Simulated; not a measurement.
## Dielectric response of MgO (110) films

Wanted: ε of rocksalt MgO (110) by finite fields on slabs, and the band edges against the vacuum where run.

Main program and level: unnamed code; plane-wave DFT, PBE, built-in PAW, in the first sound run; inputs show where later runs differ.

The experiments to compare with:

“Electronic structure of alkaline earth and post-transition metal oxides” (2009, arxiv:0908.1581) quotes from earlier work for MgO, rocksalt (bulk crystal): band gap (literature experimental gap) 7.83 eV [Literature value based on experiment; other listed experimental values range from 7.7 to …].

For MgO, rocksalt (wedged single crystal slab, 295 K), “Infrared Optical Properties of Ferropericlase (Mg1-xFexO): Experiment and Theory” (2007, arxiv:0704.2267) gives, by infrared reflectance, oscillator fit: ε∞ (high-frequency dielectric constant) 2.95 ± 0.1.

### 1. Starting point

The cell holds 10 atoms: 5 Mg and 5 O. Its edges and angles: a = 2.977 Å, b = 4.210 Å, c = 23.954 Å, α = 90.0°, β = 90.0°, γ = 90.0°. It derives from MgO (rocksalt MgO). Vacuum lies along c.

### 2. Relaxation, 10 atoms, units 5

The structure is relaxed first, because levels and dipoles at a surface follow the positions of the outer atoms.

The input, input.yaml:

```yaml
crystal:
  lattice:
    - [2.97691955, 0.0, 0.0]
    - [0.0, 4.21, 0.0]
    - [0.0, 0.0, 23.9538390976]
  atoms:
    - { symbol: Mg, position: [0.5, 0.5, 0.375722654] }
    - { symbol: O, position: [0.5, 0.0, 0.375722654] }
    - { symbol: Mg, position: [0.0, 0.0, 0.437861327] }
    - { symbol: O, position: [0.0, 0.5, 0.437861327] }
    - { symbol: Mg, position: [0.5, 0.5, 0.5] }
    - { symbol: O, position: [0.5, 0.0, 0.5] }
    - { symbol: Mg, position: [0.0, 0.0, 0.562138673] }
    - { symbol: O, position: [0.0, 0.5, 0.562138673] }
    - { symbol: Mg, position: [0.5, 0.5, 0.624277346] }
    - { symbol: O, position: [0.5, 0.0, 0.624277346] }
kpoints:
  mp_grid: { grid: [10, 6, 1] }
hamiltonian:
  xc: pbe
scf:
  occupations: { method: fixed }
  convergence: { dr2_threshold: 1.0e-09 }
efield:
  axis: 3
  dipole_correction: true
  ramp_position: 0.97
  ramp_width: 0.06
relax:
  f_tol: 0.003
  max_steps: 100
output:
  write_potential: true
  write_density: true
  volumetric_format: npy
```

Launch:

```bash
$ dft run input.yaml --threads 4 --pin off --max-ram 8192MiB --backend cpu --events-out ev --progress --plain --runs-dir out
```

Numbers of over 12 decimals in the logs are rounded to 6 here.

The log of the run:

```text
Engine: dft, aarch64-unknown-linux-gnu
Pseudopotentials: kind: paw
Pseudopotential: Mg, paw, valence charge 10, recommended cutoff 420 eV (normal), Mg.paw
Pseudopotential: O, paw, valence charge 6, recommended cutoff 420 eV (normal), O.paw
Functional definition: PBE
  parameter kappa = 0.804
  parameter beta = 0.066725
  exchange = pbe_x(kappa = kappa, mu = beta*pi^2/3)
  correlation = pbe_c(beta = beta)
Crystal: 10 atoms, lattice volume = 300.209 Å³
Basis set: ecut = 420 eV, 5799 PW (Γ), exchange–correlation on 40×60×324 points (8 copies of the dense FFT grid, shifted against one another)
Bands: 50, of which v1, the nominal top of the filled ones, is band 40 counted from 1 (39 counted from 0)
Symmetry: 4 space group operations
k-points: 24 of 60
Non-local potential: Mg, projectors of the file, l = 0: 3, l = 1: 2, l = 2: 1
Non-local potential: O, projectors of the file, l = 0: 2, l = 1: 2, l = 2: 1
PAW form: soft (Blöchl's): semilocal exchange-correlation on the pseudo side does not see the compensation charge
PAW one-centre angular grid: Mg, 110 points (default); XC on 64 Gauss nodes
PAW one-centre angular grid: O, 110 points (default); XC on 64 Gauss nodes
Initial density: superposition of atomic densities (neutral atoms: chi_scale 0, normalization atom), corrected by the library's trained network
Initial wavefunctions: pseudopotential atomic-orbital guess
Functional: x = pbe(κ = 0.804, μ = 0.219515), c = pbe(β = 0.066725)
SCF iter   1: F=—  HF=-12467.078781 eV  |F-HF|=—  |Δ(HF+E_count)|=         —  Δρ=1.83e-3  dr2=2.07e-2  ethr=1.77e-3  p=0.000 e·Å  D=2.02e-13 V/Å  ΔV_dip=-0.00 eV  dr2_dipole=2.07e-10  V_vac-E_F(+/−)=4.25/4.25 eV  ⟨swp⟩=5.8  Hψ=4293  notcnv=0  defer=190
efield: sawtooth ramp at fractional position 0.9700 (set: `efield.ramp_position`, or a place that a band, a saddle search or an elastic batch's reference lends), width 0.0600; the density the first Hamiltonian is built on has a dipole p = 0.000 e·Å; the dipole correction subtracts the counter field D = 2.02e-13 V/Å, which shifts the + side's vacuum level by -0.00 eV against the − side's; the planar-averaged density in the ramp window peaks in size at 9.5e-6 e/Å³
preconditioner: auto → Resta (q_TF=auto, 2.189 Å⁻¹)  ε∞=2.2  [insulator: Δε(μ)=1.459 eV  Ē_g=12.596 eV  n_scr=52 (ndim 8)  ℏωp=13.6 eV  f_vac=0.627  ε∞_Penn≈2.2  vacuum switching on, ρ_ref=1.2e-2 e/Å³]
SCF iter   2: F=—  HF=-12467.076748 eV  |F-HF|=—  |Δ(HF+E_count)|=   2.03e-3  Δρ=1.08e-3  dr2=1.95e-3  ethr=2.58e-5  p=-0.000 e·Å  D=-3.63e-6 V/Å  ΔV_dip=0.00 eV  dr2_dipole=1.75e-10  V_vac-E_F(+/−)=4.19/4.19 eV  ⟨swp⟩=3.2  Hψ=2156  notcnv=0  defer=192
density mixer auto → msr1: gapped (density of states about μ 0.07 of a free-electron gas's, 52 screened modes)
SCF iter   3: F=—  HF=-12467.077072 eV  |F-HF|=—  |Δ(HF+E_count)|=   3.24e-4  Δρ=4.76e-4  dr2=5.55e-4  ethr=2.43e-6  p=0.000 e·Å  D=1.41e-7 V/Å  ΔV_dip=-0.00 eV  dr2_dipole=2.55e-12  V_vac-E_F(+/−)=4.16/4.16 eV  ⟨swp⟩=2.5  Hψ=1653  notcnv=0  defer=192
SCF iter   4: F=—  HF=-12467.077111 eV  |F-HF|=—  |Δ(HF+E_count)|=   3.81e-5  Δρ=2.07e-4  dr2=7.60e-5  ethr=6.94e-7  p=0.000 e·Å  D=9.76e-7 V/Å  ΔV_dip=-0.00 eV  dr2_dipole=4.15e-12  V_vac-E_F(+/−)=4.16/4.16 eV  ⟨swp⟩=2.0  Hψ=1599  notcnv=0  defer=192
SCF iter   5: F=—  HF=-12467.077146 eV  |F-HF|=—  |Δ(HF+E_count)|=   3.55e-5  Δρ=9.72e-5  dr2=2.23e-5  ethr=9.50e-8  p=0.000 e·Å  D=1.27e-7 V/Å  ΔV_dip=-0.00 eV  dr2_dipole=4.97e-13  V_vac-E_F(+/−)=4.16/4.16 eV  ⟨swp⟩=2.6  Hψ=1605  notcnv=0  defer=192
SCF iter   6: F=—  HF=-12467.077143 eV  |F-HF|=—  |Δ(HF+E_count)|=   3.38e-6  Δρ=1.66e-5  dr2=6.49e-7  ethr=2.79e-8  p=0.000 e·Å  D=1.96e-7 V/Å  ΔV_dip=-0.00 eV  dr2_dipole=2.72e-13  V_vac-E_F(+/−)=4.16/4.16 eV  ⟨swp⟩=2.0  Hψ=1519  notcnv=0  defer=192
SCF iter   7: F=—  HF=-12467.077183 eV  |F-HF|=—  |Δ(HF+E_count)|=   4.05e-5  Δρ=8.22e-6  dr2=1.55e-7  ethr=8.11e-10  p=0.000 e·Å  D=8.77e-7 V/Å  ΔV_dip=-0.00 eV  dr2_dipole=3.83e-12  V_vac-E_F(+/−)=4.16/4.16 eV  ⟨swp⟩=3.5  Hψ=2343  notcnv=0  defer=192
SCF iter   8: F=—  HF=-12467.077183 eV  |F-HF|=—  |Δ(HF+E_count)|=   9.23e-9  Δρ=2.62e-6  dr2=1.59e-8  ethr=1.93e-10  p=0.000 e·Å  D=4.08e-7 V/Å  ΔV_dip=-0.00 eV  dr2_dipole=6.13e-14  V_vac-E_F(+/−)=4.16/4.16 eV  ⟨swp⟩=2.0  Hψ=1579  notcnv=0  defer=192
SCF iter   9: F=—  HF=-12467.077183 eV  |F-HF|=—  |Δ(HF+E_count)|=  2.31e-10  Δρ=6.87e-7  dr2=1.11e-9  ethr=1.99e-11  p=0.000 e·Å  D=3.07e-7 V/Å  ΔV_dip=-0.00 eV  dr2_dipole=1.09e-12  V_vac-E_F(+/−)=4.16/4.16 eV  ⟨swp⟩=2.2  Hψ=1606  notcnv=0  defer=192
SCF iter  10: F=-12467.077183 eV  HF=-12467.077183 eV  |F-HF|=5.09e-11  |Δ(HF+E_count)|=  9.99e-10  Δρ=1.62e-7  dr2=6.50e-11  ethr=1.25e-12  p=-0.000 e·Å  D=-1.54e-7 V/Å  ΔV_dip=0.00 eV  dr2_dipole=2.47e-13  V_vac-E_F(+/−)=4.16/4.16 eV  ⟨swp⟩=8.5  Hψ=6439  notcnv=0
SCF 1 converged in 10 iterations: F = -12467.077183 eV  dr2 = 6.50e-11
  greatest PAW one-centre occupation: 1.000 electrons in one spin orbital (limit 2), on the Mg atom at site 6 (counted from 0), in its partial waves of l = 0
relax step   1: F+E_penalty+E_count = -12467.07718320 eV  Δ(F+E_penalty+E_count) = +0.000e0 eV  max|allowed force component| = 9.791e-1 eV/Å  Δτ_max = 0.0000 Å  (10 SCF iters, accepted)
Initial density: handed on by an earlier stage of this run
Initial wavefunctions: those handed on with the density
iter 1 solved again at ethr=1.79e-5 eV; its pass at ethr=3.10e-3 eV (dr2=1.43e-2 eV) is discarded
SCF iter   1: F=—  HF=-12467.196333 eV  |F-HF|=—  |Δ(HF+E_count)|=         —  Δρ=1.58e-3  dr2=1.49e-2  ethr=1.79e-5  p=-0.000 e·Å  D=-1.54e-7 V/Å  ΔV_dip=0.00 eV  dr2_dipole=3.08e-12  V_vac-E_F(+/−)=4.23/4.23 eV  ⟨swp⟩=2.0  Hψ=4134  notcnv=0  defer=192
efield: sawtooth ramp at fractional position 0.9700 (set: `efield.ramp_position`, or a place that a band, a saddle search or an elastic batch's reference lends), width 0.0600; the density the first Hamiltonian is built on has a dipole p = -0.000 e·Å; the dipole correction subtracts the counter field D = -1.54e-7 V/Å, which shifts the + side's vacuum level by +0.00 eV against the − side's; the planar-averaged density in the ramp window peaks in size at 7.7e-6 e/Å³
preconditioner: auto → Resta (q_TF=auto, 2.189 Å⁻¹)  ε∞=2.2  [insulator: Δε(μ)=1.648 eV  Ē_g=12.572 eV  n_scr=52 (ndim 8)  ℏωp=13.6 eV  f_vac=0.633  ε∞_Penn≈2.2  vacuum switching on, ρ_ref=1.1e-2 e/Å³]
[...]
SCF iter  10: F=-12467.261824 eV  HF=-12467.261824 eV  |F-HF|=2.27e-10  |Δ(HF+E_count)|=   1.28e-9  Δρ=4.43e-7  dr2=4.33e-10  ethr=1.25e-12  p=-0.000 e·Å  D=-6.31e-7 V/Å  ΔV_dip=0.00 eV  dr2_dipole=5.70e-14  V_vac-E_F(+/−)=4.58/4.58 eV  ⟨swp⟩=9.0  Hψ=6791  notcnv=0
SCF 3 converged in 10 iterations: F = -12467.261824 eV  dr2 = 4.33e-10
relax step   3: F+E_penalty+E_count = -12467.26182430 eV  Δ(F+E_penalty+E_count) = -6.882e-2 eV  max|allowed force component| = 2.631e-2 eV/Å  Δτ_max = 0.0474 Å  (10 SCF iters, accepted)
[...]
relax step   4: F+E_penalty+E_count = -12467.26200656 eV  Δ(F+E_penalty+E_count) = -1.823e-4 eV  max|allowed force component| = 5.655e-3 eV/Å  Δτ_max = 0.0060 Å  (8 SCF iters, accepted)
SCF iter   1: F=—  HF=-12467.262013 eV  |F-HF|=—  |Δ(HF+E_count)|=         —  Δρ=1.20e-4  dr2=7.03e-5  ethr=8.35e-7  p=0.000 e·Å  D=1.59e-7 V/Å  ΔV_dip=-0.00 eV  dr2_dipole=8.91e-13  V_vac-E_F(+/−)=4.57/4.57 eV  ⟨swp⟩=2.9  Hψ=2133  notcnv=0  defer=192
efield: sawtooth ramp at fractional position 0.9700 (set: `efield.ramp_position`, or a place that a band, a saddle search or an elastic batch's reference lends), width 0.0600; the density the first Hamiltonian is built on has a dipole p = 0.000 e·Å; the dipole correction subtracts the counter field D = 1.59e-7 V/Å, which shifts the + side's vacuum level by -0.00 eV against the − side's; the planar-averaged density in the ramp window peaks in size at 5.7e-6 e/Å³
preconditioner: auto → Resta (q_TF=auto, 2.189 Å⁻¹)  ε∞=2.1  [insulator: Δε(μ)=1.882 eV  Ē_g=12.753 eV  n_scr=52 (ndim 8)  ℏωp=13.6 eV  f_vac=0.633  ε∞_Penn≈2.1  vacuum switching on, ρ_ref=1.2e-2 e/Å³]
SCF iter   2: F=—  HF=-12467.261995 eV  |F-HF|=—  |Δ(HF+E_count)|=   1.86e-5  Δρ=5.34e-5  dr2=8.62e-6  ethr=8.79e-8  p=0.000 e·Å  D=4.04e-7 V/Å  ΔV_dip=-0.00 eV  dr2_dipole=4.85e-14  V_vac-E_F(+/−)=4.57/4.57 eV  ⟨swp⟩=2.0  Hψ=1743  notcnv=0  defer=171  κ⁻¹=1.0e0(r=1)
density mixer auto → broyden: gapped, where msr1 would fit the directions that read negative (density of states about μ 0.04 of a free-electron gas's, 52 screened modes)
SCF iter   3: F=—  HF=-12467.261993 eV  |F-HF|=—  |Δ(HF+E_count)|=   2.06e-6  Δρ=2.55e-5  dr2=1.76e-6  ethr=1.08e-8  p=0.000 e·Å  D=4.77e-7 V/Å  ΔV_dip=-0.00 eV  dr2_dipole=3.22e-15  V_vac-E_F(+/−)=4.57/4.57 eV  ⟨swp⟩=2.0  Hψ=1514  notcnv=0  defer=122  κ⁻¹=1.1e-1(r=2)
SCF iter   4: F=—  HF=-12467.262033 eV  |F-HF|=—  |Δ(HF+E_count)|=   4.03e-5  Δρ=1.21e-5  dr2=4.42e-7  ethr=2.20e-9  p=0.000 e·Å  D=4.65e-7 V/Å  ΔV_dip=-0.00 eV  dr2_dipole=9.37e-16  V_vac-E_F(+/−)=4.57/4.57 eV  ⟨swp⟩=2.0  Hψ=1529  notcnv=0  defer=120  κ⁻¹=1.3e-2(r=3)
SCF iter   5: F=—  HF=-12467.262033 eV  |F-HF|=—  |Δ(HF+E_count)|=   6.45e-8  Δρ=3.80e-6  dr2=3.19e-8  ethr=5.52e-10  p=0.000 e·Å  D=4.51e-7 V/Å  ΔV_dip=-0.00 eV  dr2_dipole=3.18e-16  V_vac-E_F(+/−)=4.57/4.57 eV  ⟨swp⟩=2.0  Hψ=1554  notcnv=0  defer=122  κ⁻¹=2.6e-3(r=4)
SCF iter   6: F=—  HF=-12467.262033 eV  |F-HF|=—  |Δ(HF+E_count)|=   1.04e-8  Δρ=1.26e-6  dr2=4.06e-9  ethr=3.98e-11  p=0.000 e·Å  D=4.43e-7 V/Å  ΔV_dip=-0.00 eV  dr2_dipole=1.19e-12  V_vac-E_F(+/−)=4.57/4.57 eV  ⟨swp⟩=2.8  Hψ=1706  notcnv=0  defer=122  κ⁻¹=1.3e-4(r=5)
SCF iter   7: F=-12467.262033 eV  HF=-12467.262033 eV  |F-HF|=3.60e-10  |Δ(HF+E_count)|=   3.81e-9  Δρ=3.93e-7  dr2=3.86e-10  ethr=1.25e-12  p=0.000 e·Å  D=2.38e-8 V/Å  ΔV_dip=-0.00 eV  dr2_dipole=7.85e-14  V_vac-E_F(+/−)=4.57/4.57 eV  ⟨swp⟩=8.6  Hψ=6873  notcnv=0
SCF 5 converged in 7 iterations: F = -12467.262033 eV  dr2 = 3.86e-10
relax step   5: F+E_penalty+E_count = -12467.26203295 eV  Δ(F+E_penalty+E_count) = -2.638e-5 eV  max|allowed force component| = 1.274e-3 eV/Å  Δτ_max = 0.0020 Å  (7 SCF iters, accepted)
NSCF: frozen V_eff on 24 k-points
the search or the solves at the SCF's close seem to have found levels that the self-consistency loop had missed (the run counts 3). By its estimate they hold under 1e-12 electrons; where the run keeps them, the occupations were computed again with them
WARN: The output density's exchange-correlation potential varies sharply where the density is thin. Do not read a vacuum level from v_tot or v_xc, or from such a field of the output density. On a cell that repeats whose density bears no net charge and no dipole along the vacuum's axis use v_es (v_loc + v_h of the components); under efield.dipole_correction with no amplitude use v_es + v_field, which holds any externa [...]
SCF converged after 7 iterations
Stability not checked: this state was not tested for a lower state beside it, because the mixer in use, unlike msr1, does not test its closes by its own steps (another_mixer; see scf.mixing.algorithm and scf.lower_state_search)
Free energy (F): -12467.262033 eV
Harris-Foulkes:  -12467.262033 eV  (|F-HF|=3.60e-10)
Internal energy: -12467.262033 eV  (E = F + TS)
E sigma→0 (E₀):  -12467.262033 eV
Fermi energy:    -0.299985 eV
Dipole field:    D = 0.000000 V/Å  (p = 0.000001 e·Å, saw-weighted, corrected)
Work function:   Φ+ = 4.5694 eV   Φ− = 4.5694 eV
Levels:          The Fermi level and band energies are counted from a zero that moves with the ramp; work functions are not
--- Per-component energies (eV) ---
  E_band       = -2211.366711
  E_kinetic    = 1270.297523
  E_local      = -96897.883878  (includes V_loc(G=0)·N_el)
  E_nonlocal   = 714.417726
  E_hartree    = 46842.444173
  E_xc         = -522.825645
  E_vxc        = -669.647498  (∫ρ·V_xc dr)
  E_paw        = -2250.209943  (= ΣΔE_a)
  E_vpaw       = -313.451389  (= ΣTr[D̂ρ^β])
  E_aug_tail   = 0.012408  (compensation charges beyond the density's cutoff)
  E_efield     = 0.000000  (sawtooth field / dipole correction)
  E_vefield    = -0.000000  (∫n·V_field dr)
  E_ewald      = 38376.485602
  E_smearing   = -0.000000  (= −TS)
  E_closure    = -0.000000  (closes the sum)
  Σ components = -12467.262033   (vs F -12467.262033, Δ=0.00e0)
--- Forces (eV/Å), atoms counted from 1 ---
  atom   1  Mg     0.00000000     0.00000000     0.00127206
  atom   2  O      0.00000000     0.00000000    -0.00111619
  atom   3  Mg     0.00000000     0.00000000    -0.00070903
  atom   4  O      0.00000000     0.00000000     0.00027002
  atom   5  Mg     0.00000000     0.00000000     0.00000024
  atom   6  O      0.00000000     0.00000000    -0.00000064
  atom   7  Mg     0.00000000     0.00000000     0.00070816
  atom   8  O      0.00000000     0.00000000    -0.00026969
  atom   9  Mg     0.00000000     0.00000000    -0.00127366
  atom  10  O      0.00000000     0.00000000     0.00111791
  max |Σ_I F_I| component: 8.44e-7 eV/Å
--- Band table (eV; the first three rows and the last of 24) ---
  k-point 0: bands = [... 36 lower, -1.3607, -1.2576, -0.3031, -0.3000, 1.5777, 2.0327, 4.0832, 4.4161, ... 6 higher]
  k-point 1: bands = [... 36 lower, -1.2961, -1.2548, -0.3242, -0.3237, 1.9993, 2.2452, 4.3516, 4.6577, ... 6 higher]
  k-point 2: bands = [... 36 lower, -1.3865, -1.2051, -0.3671, -0.3669, 2.6500, 2.7336, 5.0820, 5.3129, ... 6 higher]
  k-point 23: bands = [... 36 lower, -1.8410, -1.7384, -1.4610, -0.9333, 4.5729, 4.9076, 6.7812, 6.7888, ... 6 higher]
--- Relaxed structure (5 steps of the walk, 5 accepted, 0 SCFs on fresh bases) ---
  F+E_penalty+E_count = -12467.26203295 eV   max|allowed force component| = 1.274e-3 eV/Å
  atoms:
    - { symbol: Mg, position: [0.5, 0.5, 0.379123] }
    - { symbol: O, position: [0.5, 0.0, 0.375654] }
    - { symbol: Mg, position: [0.0, 0.0, 0.434300] }
    - { symbol: O, position: [0.0, 0.5, 0.436280] }
    - { symbol: Mg, position: [0.5, 0.5, 0.500000] }
    - { symbol: O, position: [0.5, 0.0, 0.500000] }
    - { symbol: Mg, position: [0.0, 0.0, 0.565700] }
    - { symbol: O, position: [0.0, 0.5, 0.563720] }
    - { symbol: Mg, position: [0.5, 0.5, 0.620877] }
    - { symbol: O, position: [0.5, 0.0, 0.624346] }
```

Wall time 38 s (4 threads of Arm Neoverse V1, shared host); peak memory 0.71 GiB.

Step by step:

```
step  energy less that of the first step (eV)  largest force component (eV/Å)
   1                                   0.0000                          0.9791
   2                                  -0.1158                          0.5779
   3                                  -0.1846                          0.0263
   4                                  -0.1848                          0.0057
   5                                  -0.1849                          0.0013
```

Forces are held to the 4 operations that the run works with; a distortion that breaks them can't arise in this run.

The atoms that moved most (Å):

```
atom     dx     dy      dz  length
 Mg7  0.000  0.000   0.085   0.085
 Mg3  0.000  0.000  -0.085   0.085
 Mg1  0.000  0.000   0.081   0.081
 Mg9  0.000  0.000  -0.081   0.081
  O4  0.000  0.000  -0.038   0.038
  O8  0.000  0.000   0.038   0.038
```

Numbers from this step:

* gap on the k-mesh: 1.878 eV
* dipole along the normal: 5.50e-7 e·Å
* ionisation energy, upper face: 4.569 eV
* electron affinity, upper face: 2.692 eV

Running mean over 1.488 Å of the planar mean; the ramp of the sawtooth is left out. The electron's electrostatic potential energy less the highest filled level by z:

z (Å), electron's electrostatic potential energy less the highest filled level (eV) and a bar from the least value:
```
      3.0       4.57 ##############################
      3.5       4.57 ##############################
      4.0       4.57 ##############################
      4.5       4.57 ##############################
      5.0       4.57 ##############################
      5.5       4.57 ##############################
      6.0       4.56 ##############################
      6.5       4.52 ##############################
      7.0       4.40 ##############################
      7.5       3.92 ############################
      8.0       1.79 #######################
      8.5      -2.75 ###########
      9.0      -5.62 ####
      9.5      -6.86 
     10.0      -6.94 
     10.5      -6.21 ##
     11.0      -5.62 ####
     11.5      -5.63 ####
     12.0      -5.89 ###
     12.5      -5.60 ####
     13.0      -5.66 ###
     13.5      -6.27 ##
     14.0      -7.00 
     14.5      -6.78 #
     15.0      -5.46 ####
     15.5      -2.35 ############
     16.0       2.11 ########################
     16.5       3.99 #############################
     17.0       4.42 ##############################
     17.5       4.53 ##############################
     18.0       4.56 ##############################
     18.5       4.57 ##############################
     19.0       4.57 ##############################
     19.5       4.57 ##############################
     20.0       4.57 ##############################
     20.5       4.57 ##############################
```

The relaxation took 5 steps and lowered the energy by 0.18 eV; the largest force on the free atoms ends at 0.0013 eV/Å.

The gap is 1.88 eV, with the valence edge 4.57 eV and the conduction edge 2.69 eV under the upper vacuum level.

(Part 1 of 6 ends here.)

[Logs are printed without paths, hosts, clocks, repeated set-up lines and the standing remarks that a program may print on its own settings, such as how far it seeks lower states.]

[Hosts, paths, dates, database ids (printed as entryN), source tags and the programs' standing remarks are cut or masked in the printed files.]

[Maps of the electrostatic potential energy from the program leave out the sawtooth potential of an applied field or a dipole correction, so their vacuum need not be flat; planar profiles and work functions include it.]
